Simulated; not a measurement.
Entries from a set of simulations; values are calculated unless marked as measured.

```json
{"subject": "Tc of Rh (Fm-3m) from its phonons", "lattice_ang": [[0.0, 1.9152, 1.9152], [1.9152, -0.0, 1.9152], [1.9152, 1.9152, -0.0]], "atoms": [["Rh", 0.0, 0.0, 0.0]], "method": "DFT PBE, scalar-relativistic, plane waves, PAW", "program": "unnamed code", "settings_of_one_run": "cutoff 420 eV, 18×18×18 k-mesh, Methfessel-Paxton occupations, smearing width 0.2 eV, 24×24×24 scattering mesh, 6×6×6 q-mesh", "cost": "8 runs, 17 min in all on 4 threads of Intel Xeon Platinum 8488C (Sapphire Rapids), shared host (the runs of this entry)", "notes": "The resistivity is not converged: the component that moves most changes by 13 % between the two finest meshes at 300 K. By the run’s own test the transition temperature is not converged in the fine mesh. The run’s transport test calls it not converged in the mesh; ρ(300 K) moves by 13 % in the component that moves most. μ* is a typed number, phonons are harmonic, and spin fluctuations are left out; at μ* = 0.13 McMillan’s formula turns 1 % in λ into about 8.2 % in Tc.", "results": {"meshes": "q 6×6×6, k 18×18×18, scattering 24×24×24", "coupling_constant_lambda": "0.389", "log_mean_phonon_energy_omega_log": "20.7 meV", "allen_dynes_tc_at_mu_star_0p1": "0.862 K", "allen_dynes_tc_at_mu_star_0p13": "0.352 K", "anisotropic_eliashberg_tc_at_mu_star_0p1": "0.899 K", "anisotropic_eliashberg_tc_at_mu_star_0p13": "0.381 K"}}
```

[Logs are printed without paths, hosts, clocks, repeated set-up lines and the standing remarks that a program may print on its own settings, such as how far it seeks lower states.]

[Hosts, paths, dates, database ids (printed as entryN), source tags and the programs' standing remarks are cut or masked in the printed files.]
